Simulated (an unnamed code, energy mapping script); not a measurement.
## CaMn2As2: exchange couplings from total energies

How strongly do the moments of CaMn2As2 couple under PBEsol? The plan is to run several orders and fit a Heisenberg model.

Main program and level: unnamed code; PBEsol; plane waves, collinear spin, no spin–orbit coupling.

This is a report of a sequence of runs, with most program output left out.

In doubt: warnings of the run leave room for a lower electronic state (steps 2, 4, 5, 6, 7, 8, 9, 10), so energies may not be the lowest and differences between runs may mislead.

## 1. Starting point

It takes space group P-3m1 (No. 164, trigonal). Conventional cell: a = 4.000 Å, b = 4.000 Å, c = 6.996 Å, α = 90.00°, β = 90.00°, γ = 120.00°. Nearest to Ca lie 6 As at 2.99 Å. Mn has 4 As at 2.41 to 2.44 Å nearest. Nearest to As lie 4 Mn at 2.41 to 2.44 Å and 3 Ca at 2.99 Å. Farther neighbours are not listed.

The cell comes from a database of computed structures, and need not be the one that the compound takes in experiment.

A plain semilocal functional is the cheapest rung. It tends to spread open shells too far.

## 2. Parallel start in cell A (5 atoms)

Each cell gets its own parallel run on the same mesh, so that most of the mesh error cancels in the differences.

input.yaml

```yaml
crystal:
  lattice:
    - [4.000337713, 0.0, 0.0]
    - [-2.000168856, 3.464394083, 0.0]
    - [0.0, 0.0, 6.995535]
  atoms:
    - { symbol: Ca, position: [0.0, 0.0, 0.0] }
    - { symbol: Mn, position: [0.333333333, 0.666666667, 0.615869], spin: 3.5 }
    - { symbol: Mn, position: [0.666666667, 0.333333333, 0.384131], spin: 3.5 }
    - { symbol: As, position: [0.666666667, 0.333333333, 0.729099] }
    - { symbol: As, position: [0.333333333, 0.666666667, 0.270901] }
magnetization:
  spin_polarized: true
kpoints:
  mp_grid: { grid: [13, 13, 6] }
hamiltonian:
  xc: pbesol
scf:
  occupations: { method: fermi_dirac, width: 0.1 }
output:
  eigenvalues: true
```

Command:

```sh
$ dft run input.yaml --threads 8 --pin off --max-ram 61440MiB --backend cuda --events-out ev --progress --plain --runs-dir out --max-vram 78GiB
```

Elapsed: 3.2 s, on 1 × NVIDIA GB200 with 8 threads of Arm Neoverse V2, shared host; peak memory 1.1 GiB.

Spin moment in the sphere by atom:

| atom | spin moment in the sphere (μB) |
| --- | --- |
| Ca1 | 0.00 |
| Mn2 | 2.49 |
| Mn3 | 2.49 |
| As4 | -0.08 |
| As5 | -0.08 |

The run ends ferromagnetic.

## 3. Run 2 (compensated +−; cell A, 5 atoms)

This order reverses 3 of the 3 neighbours at 2.82 Å, 0 of the 6 neighbours at 4.00 Å and 3 of the 3 neighbours at 4.89 Å, counted for an average magnetic atom.

Changes to input.yaml since step 2:

```diff
@@ -8,3 +8,3 @@
     - { symbol: Mn, position: [0.333333333, 0.666666667, 0.615869], spin: 3.5 }
-    - { symbol: Mn, position: [0.666666667, 0.333333333, 0.384131], spin: 3.5 }
+    - { symbol: Mn, position: [0.666666667, 0.333333333, 0.384131], spin: -3.5 }
     - { symbol: As, position: [0.666666667, 0.333333333, 0.729099] }
```

The job ended after 2.8 s (1 × NVIDIA GB200 with 8 threads; peak memory 1.2 GiB).

Spin moment in the sphere by atom:

| atom | spin moment in the sphere (μB) |
| --- | --- |
| Ca1 | 0.00 |
| Mn2 | 3.11 |
| Mn3 | -3.11 |
| As4 | -0.01 |
| As5 | 0.01 |

The run ends antiferromagnetic, 194.63 meV a magnetic atom below the parallel order of its cell (energies taken at zero occupation width, not the printed F).

## 4. Parallel start in cell B (10 atoms)

The parallel order again, as the reference for this cell.

input.yaml

```yaml
crystal:
  lattice:
    - [-4.000337713, 0.0, 0.0]
    - [1.0e-09, 6.928788166, 0.0]
    - [2.000168856, -3.464394083, -6.995535]
  atoms:
    - { symbol: Ca, position: [0.0, 0.0, 0.0] }
    - { symbol: Ca, position: [0.5, 0.5, 0.0] }
    - { symbol: Mn, position: [0.6920655, 0.025398833, 0.384131], spin: 3.5 }
    - { symbol: Mn, position: [0.1920655, 0.525398833, 0.384131], spin: 3.5 }
    - { symbol: Mn, position: [0.3079345, 0.974601167, 0.615869], spin: 3.5 }
    - { symbol: Mn, position: [0.8079345, 0.474601167, 0.615869], spin: 3.5 }
    - { symbol: As, position: [0.135450499, 0.802117166, 0.270901] }
    - { symbol: As, position: [0.6354505, 0.302117167, 0.270901] }
    - { symbol: As, position: [0.8645495, 0.197882834, 0.729099] }
    - { symbol: As, position: [0.3645495, 0.697882833, 0.729099] }
magnetization:
  spin_polarized: true
kpoints:
  mp_grid: { grid: [11, 7, 11] }
hamiltonian:
  xc: pbesol
scf:
  occupations: { method: fermi_dirac, width: 0.1 }
output:
  eigenvalues: true
```

The job ended after 18 s (1 × NVIDIA GB200 with 8 threads; peak memory 1.4 GiB; 1.7 min of CPU time).

The run ends ferromagnetic. For each magnetic atom its energy differs from the parallel run of the first cell by 0.16 meV, an error that one common reference would have brought in.

## 5. Order 4: compensated +−+−, cell B of 10 atoms

This order reverses 1 of the 3 neighbours at 2.82 Å, 4 of the 6 neighbours at 4.00 Å and 3 of the 3 neighbours at 4.89 Å, counted for an average magnetic atom.

Changes to input.yaml since step 4:

```diff
@@ -9,5 +9,5 @@
     - { symbol: Mn, position: [0.6920655, 0.025398833, 0.384131], spin: 3.5 }
-    - { symbol: Mn, position: [0.1920655, 0.525398833, 0.384131], spin: 3.5 }
+    - { symbol: Mn, position: [0.1920655, 0.525398833, 0.384131], spin: -3.5 }
     - { symbol: Mn, position: [0.3079345, 0.974601167, 0.615869], spin: 3.5 }
-    - { symbol: Mn, position: [0.8079345, 0.474601167, 0.615869], spin: 3.5 }
+    - { symbol: Mn, position: [0.8079345, 0.474601167, 0.615869], spin: -3.5 }
     - { symbol: As, position: [0.135450499, 0.802117166, 0.270901] }
```

It took 17 s on 1 × NVIDIA GB200 with 8 threads; peak memory 1.5 GiB; 98 s of CPU time.

The run ends antiferromagnetic, 51.09 meV a magnetic atom below the parallel order of its cell (energies taken at zero occupation width, not the printed F).

## 6. Compensated +−−+ start in cell B (10 atoms)

This order reverses 2 of the 3 neighbours at 2.82 Å, 4 of the 6 neighbours at 4.00 Å and 0 of the 3 neighbours at 4.89 Å, counted for an average magnetic atom.

Changes to input.yaml since step 5:

```diff
@@ -10,4 +10,4 @@
     - { symbol: Mn, position: [0.1920655, 0.525398833, 0.384131], spin: -3.5 }
-    - { symbol: Mn, position: [0.3079345, 0.974601167, 0.615869], spin: 3.5 }
-    - { symbol: Mn, position: [0.8079345, 0.474601167, 0.615869], spin: -3.5 }
+    - { symbol: Mn, position: [0.3079345, 0.974601167, 0.615869], spin: -3.5 }
+    - { symbol: Mn, position: [0.8079345, 0.474601167, 0.615869], spin: 3.5 }
     - { symbol: As, position: [0.135450499, 0.802117166, 0.270901] }
```

Run time: 17 s. Hardware: 1 × NVIDIA GB200 with 8 threads; peak memory 1.4 GiB; 97 s of CPU time.

The run ends antiferromagnetic, 122.51 meV a magnetic atom below the parallel order of its cell (energies taken at zero occupation width, not the printed F).

## 7. Parallel start in cell C (10 atoms)

A new cell needs its own zero of energy.

This run holds the same structure in another cell (b 6.929 → 4.000 Å, c 8.059 → 13.991 Å, α 115.5 → 90.0°, β 104.4 → 90.0°, γ 90.0 → 120.0°).

input.yaml

```yaml
crystal:
  lattice:
    - [4.000337713, 0.0, 0.0]
    - [-2.000168856, 3.464394083, 0.0]
    - [0.0, 0.0, 13.99107]
  atoms:
    - { symbol: Ca, position: [0.0, 0.0, 0.0] }
    - { symbol: Ca, position: [0.0, 0.0, 0.5] }
    - { symbol: Mn, position: [0.333333333, 0.666666667, 0.3079345], spin: 3.5 }
    - { symbol: Mn, position: [0.333333333, 0.666666667, 0.8079345], spin: 3.5 }
    - { symbol: Mn, position: [0.666666667, 0.333333333, 0.1920655], spin: 3.5 }
    - { symbol: Mn, position: [0.666666667, 0.333333333, 0.6920655], spin: 3.5 }
    - { symbol: As, position: [0.666666667, 0.333333333, 0.3645495] }
    - { symbol: As, position: [0.666666667, 0.333333333, 0.8645495] }
    - { symbol: As, position: [0.333333333, 0.666666667, 0.1354505] }
    - { symbol: As, position: [0.333333333, 0.666666667, 0.6354505] }
magnetization:
  spin_polarized: true
kpoints:
  mp_grid: { grid: [13, 13, 3] }
hamiltonian:
  xc: pbesol
scf:
  occupations: { method: fermi_dirac, width: 0.1 }
output:
  eigenvalues: true
```

Run time: 3.9 s. Hardware: 1 × NVIDIA GB200 with 8 threads; peak memory 1.2 GiB.

The run ends ferromagnetic. For each magnetic atom its energy differs from the parallel run of the first cell by 0.00 meV, an error that one common reference would have brought in.

## 8. Compensated +−+− start in cell C (10 atoms)

This order reverses 0 of the 3 neighbours at 2.82 Å, 0 of the 6 neighbours at 4.00 Å and 0 of the 3 neighbours at 4.89 Å, counted for an average magnetic atom.

Changes to input.yaml since step 7:

```diff
@@ -9,5 +9,5 @@
     - { symbol: Mn, position: [0.333333333, 0.666666667, 0.3079345], spin: 3.5 }
-    - { symbol: Mn, position: [0.333333333, 0.666666667, 0.8079345], spin: 3.5 }
+    - { symbol: Mn, position: [0.333333333, 0.666666667, 0.8079345], spin: -3.5 }
     - { symbol: Mn, position: [0.666666667, 0.333333333, 0.1920655], spin: 3.5 }
-    - { symbol: Mn, position: [0.666666667, 0.333333333, 0.6920655], spin: 3.5 }
+    - { symbol: Mn, position: [0.666666667, 0.333333333, 0.6920655], spin: -3.5 }
     - { symbol: As, position: [0.666666667, 0.333333333, 0.3645495] }
```

It took 3.5 s on 1 × NVIDIA GB200 with 8 threads; peak memory 1.2 GiB; 14 s of CPU time.

The run ends antiferromagnetic, 34.46 meV a magnetic atom below the parallel order of its cell (energies taken at zero occupation width, not the printed F).

## 9. Compensated +−−+ start in cell C (10 atoms)

Changes to input.yaml since step 8:

```diff
@@ -10,4 +10,4 @@
     - { symbol: Mn, position: [0.333333333, 0.666666667, 0.8079345], spin: -3.5 }
-    - { symbol: Mn, position: [0.666666667, 0.333333333, 0.1920655], spin: 3.5 }
-    - { symbol: Mn, position: [0.666666667, 0.333333333, 0.6920655], spin: -3.5 }
+    - { symbol: Mn, position: [0.666666667, 0.333333333, 0.1920655], spin: -3.5 }
+    - { symbol: Mn, position: [0.666666667, 0.333333333, 0.6920655], spin: 3.5 }
     - { symbol: As, position: [0.666666667, 0.333333333, 0.3645495] }
```

Run time: 3.5 s. Hardware: 1 × NVIDIA GB200 with 8 threads; peak memory 1.2 GiB; 13 s of CPU time.

The run ends antiferromagnetic, 179.41 meV a magnetic atom below the parallel order of its cell (energies taken at zero occupation width, not the printed F).

## 10. Uncompensated +++− start in cell C (10 atoms)

This order reverses 1.5 of the 3 neighbours at 2.82 Å, 0 of the 6 neighbours at 4.00 Å and 1.5 of the 3 neighbours at 4.89 Å, counted for an average magnetic atom.

Changes to input.yaml since step 9:

```diff
@@ -9,5 +9,5 @@
     - { symbol: Mn, position: [0.333333333, 0.666666667, 0.3079345], spin: 3.5 }
-    - { symbol: Mn, position: [0.333333333, 0.666666667, 0.8079345], spin: -3.5 }
-    - { symbol: Mn, position: [0.666666667, 0.333333333, 0.1920655], spin: -3.5 }
-    - { symbol: Mn, position: [0.666666667, 0.333333333, 0.6920655], spin: 3.5 }
+    - { symbol: Mn, position: [0.333333333, 0.666666667, 0.8079345], spin: 3.5 }
+    - { symbol: Mn, position: [0.666666667, 0.333333333, 0.1920655], spin: 3.5 }
+    - { symbol: Mn, position: [0.666666667, 0.333333333, 0.6920655], spin: -3.5 }
     - { symbol: As, position: [0.666666667, 0.333333333, 0.3645495] }
```

Wall time 4.3 s (1 × NVIDIA GB200 with 8 threads); peak memory 1.2 GiB; 17 s of CPU time.

The run ends ferrimagnetic, 101.64 meV a magnetic atom below the parallel order of its cell (energies taken at zero occupation width, not the printed F).

## 11. Mapping onto a Heisenberg model

Each energy difference is a sum of couplings weighted by the pairs that the order reverses. A few near shells are fitted to the differences by least squares. Energies are those extrapolated to zero occupation width, not the free energies F.

Energies from the parallel order of the same cell:

| order | atoms | energy (meV a magnetic atom) | moments (μB) | moments kept as typed | opposed neighbours at 2.82, 4.00, 4.89 Å |
| --- | --- | --- | --- | --- | --- |
| parallel in cell A | 5 | 0.00 | 2.49 | yes | 0, 0, 0 |
| compensated +− in cell A | 5 | -194.63 | 3.11 | yes | 3, 0, 3 |
| parallel in cell B | 10 | 0.00 | 2.49 | yes | 0, 0, 0 |
| compensated +−+− in cell B | 10 | -51.09 | 2.87 | yes | 1, 4, 3 |
| compensated +−−+ in cell B | 10 | -122.51 | 3.12 | yes | 2, 4, 0 |
| parallel in cell C | 10 | 0.00 | 2.49 | yes | 0, 0, 0 |
| compensated +−+− in cell C | 10 | -34.46 | 2.55 | yes | 0, 0, 0 |
| compensated +−−+ in cell C | 10 | -179.41 | 3.12 | yes | 3, 0, 3 |
| uncompensated +++− in cell C | 10 | -101.64 | 2.54 to 3.12 | yes | 1.5, 0, 1.5 |

Fitted to E = −Σ J e·e over ordered pairs of unit vectors (J > 0 favours parallel moments):

| pair | distance (Å) | neighbours | J (meV) |
| --- | --- | --- | --- |
| Mn–Mn | 2.82 | 3 | -31.2 |
| Mn–Mn | 4.00 | 6 | 2.50 |
| Mn–Mn | 4.89 | 3 | 2.89 |
| Mn–Mn | 5.85 | 3 | -4.13 |
| Mn–Mn | 7.00 | 2 | -2.39 |

These orders cannot tell some unfitted shells from fitted ones: the value at 2.82 Å holds J(2.82) + 2 J(6.32) + J(7.09), the value at 4.00 Å holds J(4.00) + J(6.93), the value at 4.89 Å holds J(4.89) − J(7.09) and the value at 5.85 Å holds J(5.85) + J(7.09); other unfitted shells add to the values wholly or in part. No temperature is drawn.

Limits of this fit: moments change by up to 25 % between orders.

## 12. Results

```yaml
lowest_order_tried: compensated +− in cell A
largest_fitted_value_a_combination_of_shells_mn_mn_at_2p82_a: -31.2 meV
```

**Reading.** Of the orders tried, CaMn2As2 prefers the order “compensated +− in cell A” under PBEsol, with 3 of 3 neighbours at 2.82 Å, 0 of 6 neighbours at 4.00 Å and 3 of 3 neighbours at 4.89 Å opposed. The largest fitted value is -31 meV, at 2.82 Å. It is a combination of shells that these orders cannot split, so neither its size nor its sign can be laid on that pair alone. The orders also reverse pairs at 6.32, 6.93 and 7.09 Å, which are not fitted, so the fitted values hold their part too. No fitted order reverses the pairs at 8.00 Å, so their coupling is unknown and is set to zero in the model. The 6 differences hold only 5 independent equations for a pair model, so the fit of 5 couplings has none to spare and its small miss tests the pair form alone. In the fitted orders moments change by up to 25 % against the parallel run of the same cell, so a model of fixed spins is doubtful here. Every order is gapless on its mesh at this level. In a metal exchange reaches farther, and a short model of fixed moments is less apt. With a near shell that the orders cannot separate, no temperature is given.

[Logs and program files are shortened in this print: banners, set-up blocks, solver, clock and traceback lines can be left out without a mark of their own.]

[Logs are printed without paths, hosts, clocks, repeated set-up lines and the standing remarks that a program may print on its own settings, such as how far it seeks lower states.]

[Hosts, paths, dates, database ids (printed as entryN), source tags and the programs' standing remarks are cut or masked in the printed files.]

[Where a cell is said to come from a database of computed structures, the database is the Materials Project.]
